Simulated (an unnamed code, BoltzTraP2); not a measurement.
# Strain and the band edges of NaCrO2

Aim: how do the band edges of NaCrO2 move and split under small strains? The cell was relaxed beforehand at this level; its volume lies 3.4 % under that of the starting entry.

Program: the unnamed code. Level of theory: DFT LDA+U, scalar-relativistic, plane waves, PAW. Results are calculated unless marked as measured.

### 1. The structure

The structure is trigonal, space group R-3m (No. 166). Conventional cell: a = 2.963 Å, b = 2.963 Å, c = 15.518 Å, α = 90.00°, β = 90.00°, γ = 120.00°. Nearest to Na lie 6 O at 2.32 Å. Nearest to Cr lie 6 O at 2.00 Å. Nearest to O lie 3 Cr at 2.00 Å and 3 Na at 2.32 Å. Farther neighbours and most contacts between anions are not listed.

### 2. Tighter thresholds

The runs that follow take small differences, which need a base closer to rest than an ordinary relaxation gives.

input.yaml

```yaml
crystal:
  lattice:
    - [1.4816894322, 0.8554537926, 5.1726518534]
    - [-1.4816894322, 0.8554537926, 5.1726518534]
    - [0.0, -1.7109075851, 5.1726518534]
  atoms:
    - { symbol: Na, position: [0.5, 0.5, 0.5] }
    - { symbol: Cr, position: [1.0, 0.0, 0.0], spin: 2.72 }
    - { symbol: O, position: [0.267195727, 0.267195727, 0.267195727] }
    - { symbol: O, position: [0.732804273, 0.732804273, 0.732804273] }
kpoints:
  mp_grid: { grid: [9, 9, 9] }
hamiltonian:
  xc: lda
  hubbard: { sites: [{ species: Cr, l: d, u_eff: 3.7 }] }
scf:
  occupations: { method: gaussian, width: 0.02 }
output:
  forces: true
  stress: true
  eigenvalues: true
  populations: true
magnetization:
  spin_polarized: true
relax:
  adjacent_minimum: "off"
  f_tol: 0.001
  max_steps: 60
  cell: { stress_tol: 0.01 }
```

On the command line:

```sh
> dft run input.yaml --threads 2 --pin off --max-ram 5120MiB --backend cpu --events-out ev --progress --plain --runs-dir out
```

Numbers of over 12 decimals in the logs are rounded to 6 here.

Output:

```text
[...]
- { symbol: Cr, position: [1.0, 0.0, 0.0] }
    - { symbol: O, position: [0.267188, 0.267188, 0.267188] }
    - { symbol: O, position: [0.732812, 0.732812, 0.732812] }
--- Löwdin populations: 4 sites ---
  site symbol       q [e]    m [muB]
     0     Na      8.2753     0.0171
     1     Cr     12.8057     2.9792
     2      O      6.8789    -0.0141
     3      O      6.8789    -0.0141
  spilling = 0.004607 (of n_electrons = 35.000000)
[key lines of the parts left out:]
SCF converged after 6 iterations
Magnetization: 3.0000 μB (19.0000 up, 16.0000 down)
Free energy (F): -5900.637588 eV
Fermi energy:    11.136460 eV
P = ⅓ Tr σ = 0.0000 GPa (0.000 kbar)
```

Elapsed: 12 s, on 2 threads of AMD EPYC 9B45 (Zen 5), shared host; peak memory 0.56 GiB.

Little changed from the start: no atom moved by 0.005 Å and no cell edge by 0.1 %.

Numbers from this step:

```
free energy                         : -5900.6376 eV
magnetization                       : 3.000 μB
absolute magnetization              : 3.157 μB
site moments                        : 3.13e-5, 2.474, -0.01928, -0.01928 μB
pressure                            : 3.05e-5 GPa
energy per atom                     : -1475.1594 eV
volume per atom                     : 9.834 Å³
gap by spin                         : 2.763, 4.479 eV
VBM k                               : 0.4444, 0.4444, -0.4444
CBM k                               : 0.2222, 0.2222, 0.4444
gap on the ground-state mesh        : 2.763 eV
direct gap on the ground-state mesh : 2.794 eV
```

### 3. Curvature at the band edges

The curvature is taken from levels at small steps around each extremum, in 13 directions and at two step lengths.

input.yaml

```yaml
crystal:
  lattice:
    - [1.4816443606, 0.8554277705, 5.1724895618]
    - [-1.4816443606, 0.8554277705, 5.1724895618]
    - [0.0, -1.7108555409, 5.1724895618]
  atoms:
    - { symbol: Na, position: [0.5, 0.5, 0.5] }
    - { symbol: Cr, position: [1.0, 0.0, 0.0], spin: 2.72 }
    - { symbol: O, position: [0.267187893, 0.267187893, 0.267187893] }
    - { symbol: O, position: [0.732812107, 0.732812107, 0.732812107] }
kpoints:
  mp_grid: { grid: [9, 9, 9] }
hamiltonian:
  xc: lda
  hubbard: { sites: [{ species: Cr, l: d, u_eff: 3.7 }] }
scf:
  occupations: { method: gaussian, width: 0.01 }
  n_extra_bands: 10
output:
  eigenvalues: true
  populations: true
  eigenstates:
    kpoints:
      - [0.248971705, 0.248971705, -0.49278419]
      - [0.250858193, 0.247085217, -0.49278419]
      - [0.250060869, 0.250060869, -0.494962519]
      - [0.255557523, 0.255557523, -0.486198371]
      - [0.251075809, 0.248407912, -0.494324501]
      - [0.249535498, 0.246867601, -0.491243879]
      - [0.25496253, 0.252294633, -0.488127313]
      - [0.245648777, 0.24298088, -0.497441066]
      [... 257 more points cut here ...]
magnetization:
  spin_polarized: true
checkpoint:
  read: start.run
  write: ck
  compress: false
  write_wavefunctions: false
  write_every: 100000
```

Output:

```text
[...]
Crystal: 4 atoms, lattice volume = 39.335 Å³
Basis set: ecut = 420 eV, 767 PW (Γ), FFT grids on a1−a3, a2−a3, a3
Bands: 28, of which v1, the nominal top of the filled ones, is band 18 counted from 1 (17 counted from 0)
Symmetry: 12 space group operations
[...]
k-points: 85 of 729
[...]
k-point 84 ↓: bands = [... 14 lower, 7.8442, 8.1896, 13.5300, 13.7729, 14.2280, 14.8488, 15.4019, 16.7556, ... 6 higher]
Occupation matrices written to <dir>
--- Löwdin populations: 4 sites ---
  site symbol       q [e]    m [muB]
     0     Na      8.2753     0.0171
     1     Cr     12.8057     2.9792
     2      O      6.8789    -0.0141
     3      O      6.8789    -0.0141
  spilling = 0.004607 (of n_electrons = 35.000000)
[key lines of the parts left out:]
SCF converged after 2 iterations
Magnetization: 3.0000 μB (19.0000 up, 16.0000 down)
Free energy (F): -5900.637588 eV
Fermi energy:    11.136461 eV
```

The job ended after 4.9 s (2 threads; peak memory 0.64 GiB; 9.3 s of CPU time).

Numbers from this step:

```
site moments                    : 3.13e-5, 2.474, -0.01927, -0.01927 μB
gap                             : 2.682 eV
least direct gap at the extrema : 2.801 eV
```

Principal masses from central differences at 0.008 and 0.03 1/Å; none where several bands meet, where no mass tensor could be fitted or where the gap at the point is too small for a parabola. Band extrema:

| band | point | k1 | k2 | k3 | valleys in the zone | degeneracy | E - E_VBM (eV) | direct gap there (eV) | m1 (m_e) | m2 (m_e) | m3 (m_e) | DOS mass of one valley (m_e) | conductivity mass (m_e) | non-parabolicity (1/eV) |
| --- | --- | --- | --- | --- | --- | --- | --- | --- | --- | --- | --- | --- | --- | --- |
| conduction | (0.25,0.25,0.51) | 0.249 | 0.249 | -0.4928 | 6 | 1 | 2.682 | 2.801 | 0.674 | 1.21 | 1.36 | 1.04 | 0.985 | - |
| conduction | F | 0 | -0.5 | -0.5 | 3 | 1 | 3.095 | 3.761 | 0.828 | 1.61 | 4.02 | 1.75 | 1.44 | - |
| conduction | Γ-S_0 0.68 | 0 | 0.2327 | -0.2327 | 6 | 1 | 3.122 | 3.32 | 1.14 | 2.73 | 5.68 | 2.6 | 2.11 | - |
| valence | (0.39,0.39,0.55) | 0.3896 | 0.3896 | -0.4502 | 6 | 1 | 0 | 3.022 | 1.57 | 3.6 | 6.84 | 3.38 | 2.83 | - |
| valence | Γ-S_0 0.68 | 0 | 0.2313 | -0.2313 | 6 | 1 | -0.1972 | 3.32 | 1.23 | 2.63 | 4.6 | 2.46 | 2.13 | - |

The refined gap is 2.682 eV, 81 meV under the value on the ground-state mesh, which misses an extremum.

### 4. Strained cell: uniform, +0.5 %

Uniform scaling of the cell gives the volume potentials and the stiffness against it.

The cell differs from the one that the last finished run ended in (a 5.448 → 5.475 Å, b 5.448 → 5.475 Å, c 5.448 → 5.475 Å).

input.yaml

```yaml
crystal:
  lattice:
    - [1.4890525824, 0.8597049093, 5.1983520096]
    - [-1.4890525824, 0.8597049093, 5.1983520096]
    - [0.0, -1.7194098186, 5.1983520097]
  atoms:
    - { symbol: Na, position: [0.5, 0.5, 0.5] }
    - { symbol: Cr, position: [1.0, 0.0, 0.0], spin: 2.72 }
    - { symbol: O, position: [0.267187893, 0.267187893, 0.267187893] }
    - { symbol: O, position: [0.732812107, 0.732812107, 0.732812107] }
kpoints:
  mp_grid: { grid: [9, 9, 9] }
hamiltonian:
  xc: lda
  hubbard: { sites: [{ species: Cr, l: d, u_eff: 3.7 }] }
scf:
  occupations: { method: gaussian, width: 0.01 }
  n_extra_bands: 7
output:
  forces: true
  stress: true
  eigenvalues: true
  populations: true
  eigenstates:
    kpoints:
      - [-0.248971705, -0.248971705, 0.49278419]
      - [-0.248971705, 0.49278419, -0.248971705]
      - [0.49278419, -0.248971705, -0.248971705]
      - [0.0, 0.5, 0.5]
      - [0.5, 0.0, 0.5]
      - [0.5, 0.5, 0.0]
      - [0.0, -0.23271032, 0.23271032]
      - [-0.23271032, 0.0, 0.23271032]
      - [-0.23271032, 0.23271032, 0.0]
      - [-0.389614685, -0.389614685, 0.450168734]
      - [-0.389614685, 0.450168734, -0.389614685]
      - [0.450168734, -0.389614685, -0.389614685]
  write_potential: true
  volumetric_format: npy
magnetization:
  spin_polarized: true
relax:
  adjacent_minimum: "off"
  f_tol: 0.002
  max_steps: 30
```

Output:

```text
[...]
- { symbol: Cr, position: [1.0, 5.551115123125783e-17, 0.0] }
    - { symbol: O, position: [0.267643, 0.267643, 0.267643] }
    - { symbol: O, position: [0.732357, 0.732357, 0.732357] }
--- Löwdin populations: 4 sites ---
  site symbol       q [e]    m [muB]
     0     Na      8.2767     0.0170
     1     Cr     12.8010     2.9874
     2      O      6.8798    -0.0184
     3      O      6.8798    -0.0184
  spilling = 0.004651 (of n_electrons = 35.000000)
[key lines of the parts left out:]
SCF converged after 4 iterations
Magnetization: 3.0000 μB (19.0000 up, 16.0000 down)
Free energy (F): -5900.633648 eV
Fermi energy:    10.890554 eV
P = ⅓ Tr σ = -2.1263 GPa (-21.263 kbar)
```

Wall time 12 s (2 threads); peak memory 0.57 GiB; 22 s of CPU time.

Step by step:

| step | energy less that of the first step (eV) | largest force component (eV/Å) |
| --- | --- | --- |
| 1 | 0.0000 | 0.1288 |
| 2 | -0.0008 | 0.0511 |
| 3 | -0.0009 | 0.0001 |
| 4 | -0.0009 | 0.0002 |

The run keeps the 12 symmetry operations that it works with, so distortions that break them were not tested.

The relaxed structure:

```cif
data_structure
_symmetry_space_group_name_H-M 'P 1'
_symmetry_Int_Tables_number 1
_cell_length_a 5.4753
_cell_length_b 5.4753
_cell_length_c 5.4753
_cell_angle_alpha 31.561
_cell_angle_beta 31.561
_cell_angle_gamma 31.561
_cell_volume 39.93
loop_
_atom_site_label
_atom_site_type_symbol
_atom_site_fract_x
_atom_site_fract_y
_atom_site_fract_z
_atom_site_occupancy
Na1 Na 0.50000 0.50000 0.50000 1
Cr2 Cr 0.00000 0.00000 0.00000 1
O3 O 0.26764 0.26764 0.26764 1
O4 O 0.73236 0.73236 0.73236 1
```

From the run's Fermi level; bands 1 to 35 are filled; both spin channels merged, filled and empty levels each in order. Levels at the listed points:

| k1 | k2 | k3 | band 33 (eV) | band 34 (eV) | band 35 (eV) | band 36 (eV) | band 37 (eV) | band 38 (eV) |
| --- | --- | --- | --- | --- | --- | --- | --- | --- |
| -0.249 | -0.249 | 0.4928 | -2.653 | -2.047 | -1.464 | 1.308 | 2.197 | 2.291 |
| -0.249 | 0.4928 | -0.249 | -2.653 | -2.047 | -1.464 | 1.308 | 2.197 | 2.291 |
| 0.4928 | -0.249 | -0.249 | -2.653 | -2.047 | -1.464 | 1.308 | 2.197 | 2.291 |
| 0 | 0.5 | 0.5 | -2.878 | -2.596 | -2.019 | 1.81 | 2.125 | 2.385 |
| 0.5 | 0 | 0.5 | -2.878 | -2.596 | -2.019 | 1.81 | 2.125 | 2.385 |
| 0.5 | 0.5 | 0 | -2.878 | -2.596 | -2.019 | 1.81 | 2.125 | 2.385 |
| 0 | -0.2327 | 0.2327 | -2.494 | -2.346 | -1.534 | 1.758 | 2.084 | 2.748 |
| -0.2327 | 0 | 0.2327 | -2.494 | -2.346 | -1.534 | 1.758 | 2.084 | 2.748 |
| -0.2327 | 0.2327 | 0 | -2.494 | -2.346 | -1.534 | 1.758 | 2.084 | 2.748 |
| -0.3896 | -0.3896 | 0.4502 | -2.697 | -2.171 | -1.337 | 1.66 | 2.348 | 2.36 |
| -0.3896 | 0.4502 | -0.3896 | -2.697 | -2.171 | -1.337 | 1.66 | 2.348 | 2.36 |
| 0.4502 | -0.3896 | -0.3896 | -2.697 | -2.171 | -1.337 | 1.66 | 2.348 | 2.36 |

The pressure is -2.13 GPa.

From the first step to the last the energy fell by 0.001 eV, and the largest move was 0.007 Å (O3 and 1 other atom alike).

### 5. Strained cell: uniform, -0.5 %

The same strain reversed: the difference of the two runs gives the linear term.

The cell differs from the one that the last finished run ended in (a 5.475 → 5.421 Å, b 5.475 → 5.421 Å, c 5.475 → 5.421 Å).

input.yaml: that of step 4 with these lines changed.

```diff
@@ -2,5 +2,5 @@
   lattice:
-    - [1.4890525824, 0.8597049093, 5.1983520096]
-    - [-1.4890525824, 0.8597049093, 5.1983520096]
-    - [0.0, -1.7194098186, 5.1983520097]
+    - [1.4742361388, 0.8511506316, 5.146627114]
+    - [-1.4742361388, 0.8511506316, 5.146627114]
+    - [0.0, -1.7023012632, 5.146627114]
   atoms:
```

Output:

```text
[...]
Crystal: 4 atoms, lattice volume = 38.748 Å³
Basis set: ecut = 420 eV, 755 PW (Γ), FFT grids on a1−a2, a2, −a2+a3
Bands: 25, of which v1, the nominal top of the filled ones, is band 18 counted from 1 (17 counted from 0)
Symmetry: 12 space group operations
[...]
k-points: 85 of 729
[...]
- { symbol: Cr, position: [1.0, 0.0, -5.551115123125783e-17] }
    - { symbol: O, position: [0.266734, 0.266734, 0.266734] }
    - { symbol: O, position: [0.733266, 0.733266, 0.733266] }
--- Löwdin populations: 4 sites ---
  site symbol       q [e]    m [muB]
     0     Na      8.2740     0.0172
     1     Cr     12.8105     2.9711
     2      O      6.8779    -0.0097
     3      O      6.8779    -0.0097
  spilling = 0.004564 (of n_electrons = 35.000000)
[key lines of the parts left out:]
SCF converged after 4 iterations
Magnetization: 3.0000 μB (19.0000 up, 16.0000 down)
Free energy (F): -5900.633428 eV
Fermi energy:    11.387469 eV
P = ⅓ Tr σ = 2.2821 GPa (22.821 kbar)
```

The job ended after 12 s (2 threads; peak memory 0.56 GiB; 22 s of CPU time).

Step by step:

| step | energy less that of the first step (eV) | largest force component (eV/Å) |
| --- | --- | --- |
| 1 | 0.0000 | 0.1359 |
| 2 | -0.0008 | 0.0562 |
| 3 | -0.0010 | 0.0002 |
| 4 | -0.0010 | 0.0003 |

Forces are held to the 12 operations that the run works with; a distortion that breaks them can't arise in this run.

Final coordinates:

```xyz
4
Lattice="1.4742 0.8512 5.1466 -1.4742 0.8512 5.1466 0.0000 -1.7023 5.1466" Properties=species:S:1:pos:R:3 pbc="T T T"
Na    0.0000    0.0000    7.7199
Cr    1.4742    0.8512    5.1466
O     0.0000    0.0000    4.1183
O     0.0000    0.0000   11.3215
```

From the run's Fermi level; bands 1 to 35 are filled; both spin channels merged, filled and empty levels each in order. Levels at the listed points:

| k1 | k2 | k3 | band 33 (eV) | band 34 (eV) | band 35 (eV) | band 36 (eV) | band 37 (eV) | band 38 (eV) |
| --- | --- | --- | --- | --- | --- | --- | --- | --- |
| -0.249 | -0.249 | 0.4928 | -2.744 | -2.083 | -1.478 | 1.352 | 2.091 | 2.305 |
| -0.249 | 0.4928 | -0.249 | -2.744 | -2.083 | -1.478 | 1.352 | 2.091 | 2.305 |
| 0.4928 | -0.249 | -0.249 | -2.744 | -2.083 | -1.478 | 1.352 | 2.091 | 2.305 |
| 0 | 0.5 | 0.5 | -2.978 | -2.603 | -2.014 | 1.675 | 2.206 | 2.411 |
| 0.5 | 0 | 0.5 | -2.978 | -2.603 | -2.014 | 1.675 | 2.206 | 2.411 |
| 0.5 | 0.5 | 0 | -2.978 | -2.603 | -2.014 | 1.675 | 2.206 | 2.411 |
| 0 | -0.2327 | 0.2327 | -2.541 | -2.335 | -1.565 | 1.783 | 2.152 | 2.688 |
| -0.2327 | 0 | 0.2327 | -2.541 | -2.335 | -1.565 | 1.783 | 2.152 | 2.688 |
| -0.2327 | 0.2327 | 0 | -2.541 | -2.335 | -1.565 | 1.783 | 2.152 | 2.688 |
| -0.3896 | -0.3896 | 0.4502 | -2.757 | -2.224 | -1.367 | 1.681 | 2.274 | 2.358 |
| -0.3896 | 0.4502 | -0.3896 | -2.757 | -2.224 | -1.367 | 1.681 | 2.274 | 2.358 |
| 0.4502 | -0.3896 | -0.3896 | -2.757 | -2.224 | -1.367 | 1.681 | 2.274 | 2.358 |

The pressure is 2.28 GPa.

### 6. Strained cell: along x, +0.5 %

A stretch along x gives the potentials and stresses for that axis.

input.yaml: that of step 5 with these lines changed.

```diff
@@ -2,5 +2,5 @@
   lattice:
-    - [1.4742361388, 0.8511506316, 5.146627114]
-    - [-1.4742361388, 0.8511506316, 5.146627114]
-    - [0.0, -1.7023012632, 5.146627114]
+    - [1.4890525824, 0.8554277705, 5.1724895618]
+    - [-1.4890525824, 0.8554277705, 5.1724895618]
+    - [0.0, -1.7108555409, 5.1724895618]
   atoms:
```

Output:

```text
[...]
Crystal: 4 atoms, lattice volume = 39.532 Å³
Basis set: ecut = 420 eV, 767 PW (Γ), FFT grids on a1−a2, a2, −a2+a3
Bands: 25, of which v1, the nominal top of the filled ones, is band 18 counted from 1 (17 counted from 0)
Symmetry: 4 space group operations
[...]
k-points: 205 of 729
[...]
- { symbol: Cr, position: [1.0, 0.0, 0.0] }
    - { symbol: O, position: [0.267580, 0.267580, 0.266825] }
    - { symbol: O, position: [0.732420, 0.732420, 0.733175] }
--- Löwdin populations: 4 sites ---
  site symbol       q [e]    m [muB]
     0     Na      8.2758     0.0169
     1     Cr     12.8039     2.9828
     2      O      6.8792    -0.0159
     3      O      6.8792    -0.0159
  spilling = 0.004623 (of n_electrons = 35.000000)
[key lines of the parts left out:]
SCF converged after 4 iterations
Magnetization: 3.0000 μB (19.0000 up, 16.0000 down)
Free energy (F): -5900.636587 eV
Fermi energy:    11.048044 eV
P = ⅓ Tr σ = -0.7896 GPa (-7.896 kbar)
```

The job ended after 27 s (2 threads; peak memory 0.82 GiB; 52 s of CPU time).

No atom moved by 0.005 Å in the relaxation.

From the run's Fermi level; bands 1 to 35 are filled; both spin channels merged, filled and empty levels each in order. Levels at the listed points:

| k1 | k2 | k3 | band 33 (eV) | band 34 (eV) | band 35 (eV) | band 36 (eV) | band 37 (eV) | band 38 (eV) |
| --- | --- | --- | --- | --- | --- | --- | --- | --- |
| -0.249 | -0.249 | 0.4928 | -2.674 | -2.062 | -1.465 | 1.332 | 2.174 | 2.291 |
| -0.249 | 0.4928 | -0.249 | -2.678 | -2.06 | -1.471 | 1.317 | 2.164 | 2.298 |
| 0.4928 | -0.249 | -0.249 | -2.678 | -2.06 | -1.471 | 1.317 | 2.164 | 2.298 |
| 0 | 0.5 | 0.5 | -2.9 | -2.605 | -2.029 | 1.77 | 2.135 | 2.394 |
| 0.5 | 0 | 0.5 | -2.9 | -2.605 | -2.029 | 1.77 | 2.135 | 2.394 |
| 0.5 | 0.5 | 0 | -2.917 | -2.596 | -2.011 | 1.776 | 2.163 | 2.39 |
| 0 | -0.2327 | 0.2327 | -2.509 | -2.338 | -1.545 | 1.759 | 2.112 | 2.728 |
| -0.2327 | 0 | 0.2327 | -2.509 | -2.338 | -1.545 | 1.759 | 2.112 | 2.728 |
| -0.2327 | 0.2327 | 0 | -2.504 | -2.369 | -1.538 | 1.777 | 2.079 | 2.734 |
| -0.3896 | -0.3896 | 0.4502 | -2.712 | -2.193 | -1.344 | 1.676 | 2.341 | 2.346 |
| -0.3896 | 0.4502 | -0.3896 | -2.719 | -2.188 | -1.345 | 1.666 | 2.33 | 2.354 |
| 0.4502 | -0.3896 | -0.3896 | -2.719 | -2.188 | -1.345 | 1.666 | 2.33 | 2.354 |

### 7. Strained cell: along x, -0.5 %

The same strain reversed: the difference of the two runs gives the linear term.

input.yaml: that of step 6 with these lines changed.

```diff
@@ -2,4 +2,4 @@
   lattice:
-    - [1.4890525824, 0.8554277705, 5.1724895618]
-    - [-1.4890525824, 0.8554277705, 5.1724895618]
+    - [1.4742361388, 0.8554277705, 5.1724895618]
+    - [-1.4742361388, 0.8554277705, 5.1724895618]
     - [0.0, -1.7108555409, 5.1724895618]
```

Output:

```text
[...]
Crystal: 4 atoms, lattice volume = 39.138 Å³
Basis set: ecut = 420 eV, 759 PW (Γ), FFT grids on a1−a2, a2, −a2+a3
Bands: 25, of which v1, the nominal top of the filled ones, is band 18 counted from 1 (17 counted from 0)
Symmetry: 4 space group operations
[...]
k-points: 205 of 729
[...]
- { symbol: Cr, position: [1.0, 5.551115123125783e-17, 0.0] }
    - { symbol: O, position: [0.266785, 0.266785, 0.267568] }
    - { symbol: O, position: [0.733215, 0.733215, 0.732432] }
--- Löwdin populations: 4 sites ---
  site symbol       q [e]    m [muB]
     0     Na      8.2748     0.0172
     1     Cr     12.8075     2.9757
     2      O      6.8785    -0.0122
     3      O      6.8785    -0.0122
  spilling = 0.004592 (of n_electrons = 35.000000)
[key lines of the parts left out:]
SCF converged after 4 iterations
Magnetization: 3.0000 μB (19.0000 up, 16.0000 down)
Free energy (F): -5900.636553 eV
Fermi energy:    11.220140 eV
P = ⅓ Tr σ = 0.8108 GPa (8.108 kbar)
```

The job ended after 26 s (2 threads; peak memory 0.81 GiB).

Hardly anything moved in the relaxation; the energy changed by under 0.2 meV an atom.

From the run's Fermi level; bands 1 to 35 are filled; both spin channels merged, filled and empty levels each in order. Levels at the listed points:

| k1 | k2 | k3 | band 33 (eV) | band 34 (eV) | band 35 (eV) | band 36 (eV) | band 37 (eV) | band 38 (eV) |
| --- | --- | --- | --- | --- | --- | --- | --- | --- |
| -0.249 | -0.249 | 0.4928 | -2.719 | -2.062 | -1.472 | 1.333 | 2.12 | 2.31 |
| -0.249 | 0.4928 | -0.249 | -2.714 | -2.064 | -1.467 | 1.347 | 2.131 | 2.304 |
| 0.4928 | -0.249 | -0.249 | -2.714 | -2.064 | -1.467 | 1.347 | 2.131 | 2.304 |
| 0 | 0.5 | 0.5 | -2.95 | -2.589 | -1.999 | 1.721 | 2.198 | 2.409 |
| 0.5 | 0 | 0.5 | -2.95 | -2.589 | -1.999 | 1.721 | 2.198 | 2.409 |
| 0.5 | 0.5 | 0 | -2.932 | -2.597 | -2.018 | 1.715 | 2.172 | 2.41 |
| 0 | -0.2327 | 0.2327 | -2.52 | -2.338 | -1.548 | 1.786 | 2.129 | 2.714 |
| -0.2327 | 0 | 0.2327 | -2.52 | -2.338 | -1.548 | 1.786 | 2.129 | 2.714 |
| -0.2327 | 0.2327 | 0 | -2.526 | -2.306 | -1.555 | 1.769 | 2.161 | 2.709 |
| -0.3896 | -0.3896 | 0.4502 | -2.736 | -2.196 | -1.355 | 1.67 | 2.298 | 2.364 |
| -0.3896 | 0.4502 | -0.3896 | -2.729 | -2.201 | -1.354 | 1.68 | 2.31 | 2.356 |
| 0.4502 | -0.3896 | -0.3896 | -2.729 | -2.201 | -1.354 | 1.68 | 2.31 | 2.356 |

(Continued in part 2 of 2.)

[Launcher and loader lines and one remark on files are left out of these logs.]

[Logs are printed without paths, hosts, clocks, repeated set-up lines and the standing remarks that a program may print on its own settings, such as how far it seeks lower states.]

[Hosts, paths, dates, database ids (printed as entryN), source tags and the programs' standing remarks are cut or masked in the printed files.]
